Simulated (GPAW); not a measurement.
**Energy-loss spectra of BaTiO3 at finite momentum**

Aim: the loss function of BaTiO3 against energy and momentum transfer, as electron energy-loss or inelastic X-ray scattering sees it. The cell comes from an older database entry, whose edges can differ from later determinations, mostly by under a per cent.

Main program and level: GPAW 26.7.0; DFT, PBE, plane-wave PAW (GPAW data sets), scalar-relativistic, RPA, finite momentum transfer.

Report form: the programs' logs are mostly left out.

The database entry behind the starting cell differs from later determinations by our own check (c/a about 0.6 % short), so it need not match the best structure at ambient conditions.

## Step 1: Set-up

It takes space group P4mm (No. 99, tetragonal). Conventional cell: a = 4.000 Å, b = 4.000 Å, c = 4.018 Å, α = 90.00°, β = 90.00°, γ = 90.00°. Nearest to Ba lie 12 O at 2.79 to 2.88 Å. Nearest to Ti lie 6 O at 1.89 to 2.13 Å. Nearest to O lie 2 Ti at 2.00 Å and 4 Ba at 2.79 to 2.88 Å. Nearest to O lie 2 Ti at 1.89 to 2.13 Å and 4 Ba at 2.83 Å. Farther neighbours and most contacts between anions are not listed.

Structure file:

```
Ba Ti O
1.0
     3.99980    0.00000    0.00000
     0.00000    3.99980    0.00000
     0.00000    0.00000    4.01800
Ba Ti O
1 1 3
Direct
  0.00000 0.00000 0.00000
  0.50000 0.50000 0.49000
  0.00000 0.50000 0.51700
  0.50000 0.00000 0.51700
  0.50000 0.50000 0.01900
```

## Step 2: Ground state

The self-consistent density comes first; it also tells whether there is a gap, which decides the occupations and the need for a Drude term.

This step: DFT, PBE, plane-wave PAW (GPAW data sets), scalar-relativistic, ground state (GPAW 26.7.0).

gs.py reads:

```python
from ase import Atoms
from ase.dft.bandgap import bandgap
from gpaw import GPAW, PW, FermiDirac

atoms = Atoms(['Ba', 'Ti', 'O', 'O', 'O'],
              cell=[[3.999800000000, 0.000000000000, 0.000000000000],
                    [0.000000000000, 3.999800000000, 0.000000000000],
                    [0.000000000000, 0.000000000000, 4.018000000000]],
              scaled_positions=[[0.000000000000, 0.000000000000, 0.000000000000],
                                [0.500000000000, 0.500000000000, 0.490000000000],
                                [0.000000000000, 0.500000000000, 0.517000000000],
                                [0.500000000000, 0.000000000000, 0.517000000000],
                                [0.500000000000, 0.500000000000, 0.019000000000]],
              pbc=[True, True, True])
atoms.calc = GPAW(mode=PW(500), xc='PBE', kpts={'size': (6, 6, 6), 'gamma': True},
                  occupations=FermiDirac(0.05), maxiter=150, txt='gs.txt')
print('energy (eV)', atoms.get_potential_energy())
print('Fermi level (eV)', atoms.calc.get_fermi_level())
print('valence electrons', atoms.calc.get_number_of_electrons())
print('gap (eV)', bandgap(atoms.calc, output=None)[0])
print('direct gap (eV)', bandgap(atoms.calc, direct=True, output=None)[0])
atoms.calc.write('gs.gpw')
```

On the command line:

```sh
$ OMP_NUM_THREADS=1 python gs.py
```

Wall time 33 s (1 thread of Arm Neoverse V2, shared host); peak memory 0.19 GiB.

This step gave:

| Quantity | Value |
| --- | --- |
| energy | -38.20 eV |
| Fermi energy | 8.616 eV |
| gap on the k-mesh | 1.811 eV |
| direct gap on the mesh | 2.090 eV |
| electrons | 40 |

There is a gap, 1.81 eV on this mesh (points off the mesh can give less).

## Step 3: Bands for the response

The response needs many more empty bands than the density does.

This step: DFT, PBE, plane-wave PAW (GPAW data sets), scalar-relativistic, bands at fixed density (GPAW 26.7.0).

nscf.py reads:

```python
from ase.dft.bandgap import bandgap
from gpaw import GPAW, FermiDirac

calc = GPAW('gs.gpw').fixed_density(kpts={'size': (8, 8, 8), 'gamma': True}, nbands=49, convergence={'bands': 43},
                                    occupations=FermiDirac(0.001), txt='nscf.txt')
print('gap (eV)', bandgap(calc, output=None)[0])
print('direct gap (eV)', bandgap(calc, direct=True, output=None)[0])
print('top band over the Fermi level (eV)', min(calc.get_eigenvalues(kpt=k)[42] for k in range(len(calc.get_ibz_k_points()))) - calc.get_fermi_level())
calc.write('full.gpw', mode='all')
```

On the command line:

```sh
$ OMP_NUM_THREADS=1 python nscf.py
```

Elapsed: 93 s, on 1 thread; peak memory 0.29 GiB.

## Step 4: Loss at finite momentum

The inverse dielectric function at finite momentum is what electrons and inelastic X-rays measure.

This step: DFT, PBE, plane-wave PAW (GPAW data sets), scalar-relativistic, RPA, finite momentum transfer (GPAW 26.7.0).

eels.py reads:

```python
import numpy as np
from gpaw.response.df import DielectricFunction

df = DielectricFunction('full.gpw', frequencies={'type': 'nonlinear', 'domega0': 0.03, 'omega2': 8},
                        ecut=60,
                        eta=0.15,
                        nbands=43,
                        txt='df.txt')
for i, q_c in enumerate([[0.1250000000, 0.0000000000, 0.0000000000], [0.2500000000, 0.0000000000, 0.0000000000], [0.5000000000, 0.0000000000, 0.0000000000]]):
    df.get_eels_spectrum(xc='RPA', q_c=np.array(q_c), filename=f'eels_{i}.csv')
```

On the command line:

```sh
$ OMP_NUM_THREADS=1 python eels.py
```

Run time: 48 s. Hardware: 1 thread; peak memory 0.43 GiB.

This step gave:

| Property | Result |
| --- | --- |
| centre of weight of the strongest loss peak in the window | 13.13 eV |

The loss function −Im 1/ε(q,E) has structure finer than the step of the table below, so its rows give means over 0.5 eV, whole bins alone (the curve runs from 0 to 20.1 eV). Peaks (eV: height): q = 0.20 Å⁻¹ 13.17: 1.05; q = 0.39 Å⁻¹ 12.83: 0.958, 18.85: 0.490; q = 0.79 Å⁻¹ 12.75: 0.768, 18.97: 0.447.

The momentum lies along (1.00, 0.00, 0.00); shown as far as the bands summed reach, 20 eV. Table of loss function −Im 1/ε(q,E) by energy loss; means over each step:

```csv
energy loss (eV),q = 0.20 Å⁻¹,q = 0.39 Å⁻¹,q = 0.79 Å⁻¹
0.5,8.9e-4,7.8e-4,5.9e-4
1.0,0.00191,0.00166,0.00124
1.5,0.00335,0.00281,0.00203
2.0,0.00698,0.00477,0.00315
2.5,0.0207,0.0122,0.00522
3.0,0.0380,0.0283,0.0124
3.5,0.0595,0.0547,0.0406
4.0,0.0921,0.105,0.0928
4.5,0.150,0.154,0.107
5.0,0.184,0.164,0.121
5.5,0.185,0.170,0.122
6.0,0.144,0.125,0.116
6.5,0.113,0.0892,0.0993
7.0,0.145,0.0851,0.0877
7.5,0.173,0.112,0.0857
8.0,0.158,0.134,0.0853
8.5,0.183,0.159,0.0922
9.0,0.222,0.183,0.112
9.5,0.243,0.220,0.141
10.0,0.261,0.252,0.168
10.5,0.288,0.294,0.243
11.0,0.353,0.343,0.304
11.5,0.380,0.361,0.276
12.0,0.519,0.498,0.379
12.5,0.762,0.776,0.669
13.0,0.995,0.939,0.748
13.5,0.918,0.849,0.689
14.0,0.625,0.630,0.543
14.5,0.456,0.433,0.418
15.0,0.405,0.388,0.300
15.5,0.441,0.418,0.280
16.0,0.405,0.409,0.318
16.5,0.367,0.376,0.334
17.0,0.376,0.343,0.290
17.5,0.381,0.321,0.240
18.0,0.383,0.369,0.287
18.5,0.435,0.436,0.372
19.0,0.439,0.462,0.430
19.5,0.387,0.381,0.370
```

## Step 5: Results

| Quantity | Value |
| --- | --- |
| centre of weight of the strongest loss peak in the window (loss at finite momentum, q = 0.20 per Å) | 13.1 eV |

In words: At q = 0.20 Å⁻¹ the loss function has distinct maxima near 5.2 eV, 13.2 eV, 15.5 eV and 18.8 eV. Loss at finite momentum: the centre of weight of the main loss peak, taken over the points above half height, moves from 13.1 eV at q = 0.20 Å⁻¹ to 13.2 eV at 0.79 Å⁻¹. Heights and fine structure depend on the k-mesh and the broadening typed. Spin-orbit coupling is left out although heavy atoms are present. The window ends at 20 eV, and stronger loss can lie above it. Excitons are missing, and the PBE gap shifts the onset of loss. Besides steps told in other documents, this task had 1 run with a known fault of program or setting; those not told in a step above aren't shown.

[Machine, clock and banner lines and Python warnings are left out of the logs.]

[Logs are printed without paths, hosts, clocks, repeated set-up lines and the standing remarks that a program may print on its own settings, such as how far it seeks lower states.]

[Hosts, paths, dates, database ids (printed as entryN), source tags and the programs' standing remarks are cut or masked in the printed files.]
